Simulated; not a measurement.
# Calculated records

Some values are withheld and marked by numbers in brackets.

## MgFeSiO4: which magnetic order is lowest

It takes space group Pnma (No. 62, orthorhombic). The conventional cell has a = 10.516 Å, b = 6.145 Å, c = 4.818 Å, α = 90.00°, β = 90.00°, γ = 90.00°. Nearest to Mg lie 6 O at 2.09 to 2.19 Å. Nearest to Fe lie 6 O at 2.11 to 2.29 Å. Si has 4 O at 1.63 to 1.67 Å nearest. O has 1 Si at 1.63 Å and 2 Mg at 2.12 Å and 1 Fe at 2.28 Å nearest. Nearest to O lie 1 Si at 1.67 Å and 2 Mg at 2.09 Å and 1 Fe at 2.15 Å. O has 1 Si at 1.66 Å and 2 Fe at 2.11 to 2.29 Å and 1 Mg at 2.19 Å nearest. Farther neighbours and most contacts between anions are not listed.

- method: PBEsol with U = 4.5 eV on Fe d; plane-wave spin-polarised DFT, collinear, default PAW files, self-consistent single point (and 2 further levels or steps)
- program: unnamed code
- settings of one run: cutoff 420 eV, 6×6×4 k-mesh, Fermi-Dirac occupations, smearing width 0.1 eV, start orbitals atoms, PAW set soft 2
- cost: 7 runs, 13 min in all on 16 threads of Arm Neoverse V2, shared host (the runs of this entry)
- notes: In doubt: couplings from runs with rigid moments are approximate, which bears on exchange couplings and what follows from them; warnings of the run leave room for a lower electronic state (in some of the runs), so energies may not be the lowest and differences between runs may mislead. Functional: PBEsol with U = 4.5 eV on Fe d. The cell is a computed entry of a database, at its computed volume; whether it is the phase that this substance takes at low temperature was not checked, so the results belong to this structure alone.
- lowest state found: antiferromagnetic (initial antiferro ++−−)
- largest site moment in that state: [1]
- net moment a cell in that state: 0 μB
- next state: antiferromagnetic, 1.61 meV a magnetic atom higher

Fill in the bracketed values.

[1] largest site moment in that state (MgFeSiO4): 3.45 μB. Of the runs that finished, the antiferromagnetic state from the start «antiferro ++−−» lies lowest, with moments up to 3.45 μB, 1.6 meV a magnetic atom below the next, another antiferromagnetic state.

[Hosts, paths, dates, database ids (printed as entryN), source tags and the programs' standing remarks are cut or masked in the printed files.]

[Where a cell is said to come from a database of computed structures, the database is the Materials Project.]
